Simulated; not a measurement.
# ZnPS3 (C2/m): how G0W0 depends on its starting point, part 2 of 2

Aim: G0W0 for ZnPS3 (C2/m) on several starting functionals, at one mesh, band count and screening cutoff.

G0W0 on several functionals, plane waves, PAW. Known limits of the many-body steps: not at the basis limit; coarse k mesh.

So far. Step 2 (G0W0 on LDA): The gap on the mesh goes from 2.15 eV to 3.43 eV, a correction of +1.28 eV. Between the two edge states, bare exchange in place of the xc potential would open the gap by 7.76 eV, and correlation takes back 6.47 eV.

In doubt: masses and optical values from hybrid runs of this build are listed as unsure (step 4), which bears on the screening that GW takes from such a start.

## 3. G0W0 on r2SCAN

One-shot GW remembers its start. Another functional's orbitals and levels show by how much.

This step: G0W0 on r2SCAN, plane waves, PAW.

Input file input.yaml:

```yaml
crystal:
  lattice:
    - [2.9241439516, -5.0686337764, 0.0002131003]
    - [2.9241439516, 5.0686337764, 0.0002131003]
    - [-1.9314010456, 0.0, 6.30138264]
  atoms:
    - { symbol: Zn, position: [0.6674819479, 0.3325180521, 0.0] }
    - { symbol: Zn, position: [0.3325180521, 0.6674819479, 0.0] }
    - { symbol: P, position: [0.9420357264, 0.9420357264, 0.8265338672] }
    - { symbol: P, position: [0.0579642736, 0.0579642736, 0.1734661328] }
    - { symbol: S, position: [0.5801548021, 0.9164201668, 0.7487598531] }
    - { symbol: S, position: [0.0835798332, 0.4198451979, 0.2512401469] }
    - { symbol: S, position: [0.7465943414, 0.7465943414, 0.2505942246] }
    - { symbol: S, position: [0.2534056586, 0.2534056586, 0.7494057754] }
    - { symbol: S, position: [0.4198451979, 0.0835798332, 0.2512401469] }
    - { symbol: S, position: [0.9164201668, 0.5801548021, 0.7487598531] }
kpoints:
  mp_grid: { grid: [4, 4, 2] }
hamiltonian:
  xc: r2scan
scf:
  occupations: { method: fixed }
gw:
  n_empty_bands: 362
  ecut_chi: 90
  qp_bands: [v3, c3]
  qp_kpoints: band_edges
  screening: { model: contour_deformation }
```

Launch:

```sh
dft run input.yaml --threads 8 --pin off --max-ram 55296MiB --backend cuda --events-out ev --progress --plain --runs-dir out --devices 1 --max-vram 24GiB
```

Numbers of over 12 decimals in the logs are rounded to 6 here.

The program printed:

```text
GPUs: using 1 of 1 available (devices: 1).
[...]
GPU FFT provider: cuFFT
GPU libraries: cuBLAS 13.8.2, cuFFT 12.4.0, cuSOLVER 12.3.4
Crystal: 10 atoms, lattice volume = 186.795 Å³
Basis set: ecut = 500 eV, 4747 PW (Γ), exchange–correlation on 180×180×200 points (64 copies of the dense FFT grid, shifted against one another)
Bands: 45, of which v1, the nominal top of the filled ones, is band 35 counted from 1 (34 counted from 0)
Symmetry: 4 space group operations
[...]
k-points: 14 of 32
[...]
GPU buffer pool allocated for 101250 grid points (all kernels)
[...]
SCF iter   1: F=—  HF=-13609.543304 eV  |F-HF|=—  |Δ(HF+E_count)|=         —  Δρ=1.12e-2  dr2=1.82e-1  dr2_τ=1.25e-1  ethr=1.77e-3  ⟨swp⟩=5.3  Hψ=2731  notcnv=0  defer=84
[...]
SCF iter   8: F=-13609.596120 eV  HF=-13609.596120 eV  |F-HF|=8.67e-9  |Δ(HF+E_count)|=   9.42e-8  Δρ=2.43e-6  dr2=1.25e-8  dr2_τ=7.03e-10  ethr=1.43e-10  ⟨swp⟩=13.4  Hψ=2868  notcnv=0
SCF 1 converged in 8 iterations: F = -13609.596120 eV  dr2 = 1.25e-8
[...]
NSCF: frozen V_eff on 14 k-points
[...]
G₀W₀ screening: q 1/14
[... further progress lines ...]
[...]
SCF converged after 8 iterations
Free energy (F): -13609.596120 eV
[...]
Internal energy: -13609.596120 eV  (E = F + TS)
E sigma→0 (E₀):  -13609.596120 eV
Fermi energy:    6.114002 eV
[...]
--- Band table (eV; the first three rows and the last of 14) ---
  k-point 0: bands = [... 31 lower, 5.2438, 5.3284, 5.7545, 5.8003, 8.9893, 10.0233, 10.0250, 10.3126, ... 6 higher]
  k-point 1: bands = [... 31 lower, 5.1777, 5.2528, 5.8214, 5.8829, 9.3483, 9.9579, 10.2181, 10.3431, ... 6 higher]
  k-point 2: bands = [... 31 lower, 5.1065, 5.2375, 5.3503, 5.5869, 9.6208, 10.0397, 10.2568, 10.4049, ... 6 higher]
  k-point 13: bands = [... 31 lower, 4.4168, 5.2149, 5.6892, 5.7684, 9.5061, 9.6384, 9.9652, 10.1765, ... 6 higher]
[...]
0    33      5.3284   -18.7805     2.2738   -16.1428  0.7723     4.9628     4.9644  root
     0    34      5.7545   -20.6498     2.3625   -17.8821  0.7753     5.3475     5.3494  root
     0    35      5.8003   -20.6987     2.3474   -17.9505  0.7755     5.3978     5.3995  root
     0    36      8.9893   -10.0332    -4.0451   -14.5812  0.7977     9.4947     9.4923  root
     0    37     10.0233    -8.2979    -4.1006   -12.9623  0.7933    10.5906    10.5871  root
     0    38     10.0250    -9.8714    -4.2861   -14.7659  0.7832    10.6381    10.6334  root
     1    33      5.2528   -18.8473     2.3450   -16.1220  0.7709     4.8706     4.8724  root
     1    34      5.8214   -20.6543     2.3232   -17.9343  0.7761     5.4229     5.4246  root
[...]
13    35      5.7684   -20.4941     2.5141   -17.5385  0.7717     5.3245     5.3268  root
    13    36      9.5061    -9.3517    -3.9339   -13.8456  0.7970    10.0693    10.0661  root
    13    37      9.6384    -9.5539    -4.0420   -14.2113  0.7869    10.2583    10.2539  root
    13    38      9.9652    -9.9985    -4.1987   -14.8558  0.7834    10.6293    10.6238  root
```

Elapsed: 10 s, on 1 × NVIDIA H100 80GB HBM3 with 8 threads of AMD EPYC 7R13 (Zen 3), shared host; peak memory 2.3 GiB.

This step gave:

```yaml
bands_summed: 397
rpa_eps_infinity_on_this_mesh_eigenvalues: 4.354, 6.769, 6.780
plane_waves_in_the_screening_matrix: 365
q_points_in_the_mesh: 32
g0w0_gap_on_the_mesh: 3.787 eV
k_of_the_valence_top: -0.5, -0.5, 0
k_of_the_conduction_bottom: 0, 0, 0
starting_gap_on_the_mesh: 2.875 eV
z_at_the_valence_top: 0.7742
z_at_the_conduction_bottom: 0.7977
least_direct_g0w0_gap_on_the_computed_points: 3.936 eV
```

Against the run with 4×4×2 mesh, 362 empty bands, screening to 90 eV on LDA, the gap moves by +0.36 eV, while the start moved by +0.73 eV.

## 4. G0W0 on HSE06

This step: G0W0 on HSE06, plane waves, PAW.

Changes to input.yaml since step 3:

```diff
@@ -19,3 +19,3 @@
 hamiltonian:
-  xc: r2scan
+  xc: hse06
 scf:
```

The program printed:

```text
GPUs: using 1 of 1 available (devices: 1).
[...]
davidson cushion auto → on  (no smearing: the cushion is to keep the highest requested band from converging to the state above it; pin scf.eigensolver.cushion to override)
[...]
GPU FFT provider: cuFFT
GPU libraries: cuBLAS 13.8.2, cuFFT 12.4.0, cuSOLVER 12.3.4
Crystal: 10 atoms, lattice volume = 186.795 Å³
Basis set: ecut = 420 eV, 3641 PW (Γ)
[...]
1    33      4.8248   -18.6591     2.1509   -16.3981  0.7893     4.7146     4.7147  root
     1    34      5.3980   -20.0331     2.0979   -17.8170  0.7936     5.2797     5.2798  root
[...]
13    35      5.3073   -19.8506     2.2741   -17.4353  0.7895     5.1660     5.1662  root
    13    36      9.7871    -9.0555    -3.8640   -13.3094  0.8125    10.1784    10.1771  root
    13    37      9.9452    -9.2593    -3.9374   -13.6013  0.8043    10.3513    10.3498  root
    13    38     10.3208    -9.7571    -4.1082   -14.3107  0.8005    10.7681    10.7662  root
[key lines of the parts left out:]
Free energy (F): -13570.051526 eV
Fermi energy:    5.676134 eV
```

Elapsed: 33 s, on 1 × NVIDIA H100 80GB HBM3 with 8 threads; peak memory 2.3 GiB.

Numbers from this step:

- bands summed: 397
- RPA ε∞ on this mesh (eigenvalues): 4.015, 5.890, 5.898
- plane waves in the screening matrix: 365
- G0W0 gap on the mesh: 4.039 eV
- k of the valence top: -0.5, -0.5, 0
- k of the conduction bottom: 0, 0, 0
- starting gap on the mesh: 3.541 eV
- least direct G0W0 gap on the computed points: 4.188 eV

Against the run with 4×4×2 mesh, 362 empty bands, screening to 90 eV on r2SCAN, the gap moves by +0.25 eV, while the start moved by +0.67 eV.

## 5. The starts together

All on the 4×4×2 mesh with 362 empty bands and screening to 90 eV. Times are wall times on 1 × NVIDIA H100 80GB HBM3 with 8 threads of AMD EPYC 7R13 (Zen 3), shared host, good to a factor of about two.

```
 start  starting gap (eV)  shift (eV)  G0W0 gap (eV)  RPA ε∞ (harmonic mean)  Z (valence, conduction)   time
   LDA               2.15       +1.28           3.43                    6.83               0.76, 0.78  8.1 s
r2SCAN               2.88       +0.91           3.79                    5.72               0.77, 0.80   10 s
 HSE06               3.54       +0.50           4.04                    5.10               0.79, 0.81   33 s
```

How the two edges are built up, in eV (the quasiparticle level is the starting level plus Σx plus Σc less Vxc):

```
   run               edge  start      Σx     Σc     Vxc     Z    QP
   LDA        valence top   6.15  -20.53   2.36  -17.76  0.76  5.73
   LDA  conduction bottom   8.29  -10.34  -4.11  -15.32  0.78  9.16
r2SCAN        valence top   6.11  -20.75   2.41  -17.94  0.77  5.71
r2SCAN  conduction bottom   8.99  -10.03  -4.05  -14.58  0.80  9.49
 HSE06        valence top   5.68  -20.13   2.18  -17.83  0.79  5.55
 HSE06  conduction bottom   9.22   -9.81  -3.97  -14.16  0.81  9.59
```

For a hybrid start, Vxc holds its share of exact exchange.

## 6. What came out

```
G0W0@LDA     : 3.43 eV (start 2.15 eV)
G0W0@r2SCAN  : 3.79 eV (start 2.88 eV)
G0W0@HSE06   : 4.04 eV (start 3.54 eV)
known limits : not at the basis limit; coarse k mesh
```

What this shows: The starting gaps span 1.39 eV and the G0W0 gaps 0.61 eV. Between LDA and HSE06, 0.61 eV of the 1.39 eV survives, 44 %. HSE06 screens less than LDA (ε∞ 5.10 against 6.83). Of the 0.61 eV by which its G0W0 gap is higher, the correlation part gives +0.32 eV, and exchange with the one-particle terms, which follow the orbitals, +0.29 eV. The smallest correction, +0.50 eV, is on HSE06, the start nearest to reproducing itself. Bands and cutoff are finite, so the gap is not at the basis limit. The miss can reach some tenths of an eV and take either sign; the mesh is an error of its own. The 4×4×2 mesh is coarse for this cell (its supercell is 13 Å along the shortest edge). The RPA ε∞ on it, from the LDA start, is 5.08, 8.24 and 8.26; such meshes misread the long-range screening, most where the gap is narrow.

[Paths, hosts, dates, memory and timing lines, banners, echoed tables and standing remarks are left out of the program output.]

[Logs are printed without paths, hosts, clocks, repeated set-up lines and the standing remarks that a program may print on its own settings, such as how far it seeks lower states.]

[Runs of the session that timed out or met a known fault of the program may be left out.]

[Cells called generated may have been cut or substituted from an entry of the Crystallography Open Database or the Materials Project.]

[Hosts, paths, dates, database ids (printed as entryN), source tags and the programs' standing remarks are cut or masked in the printed files.]
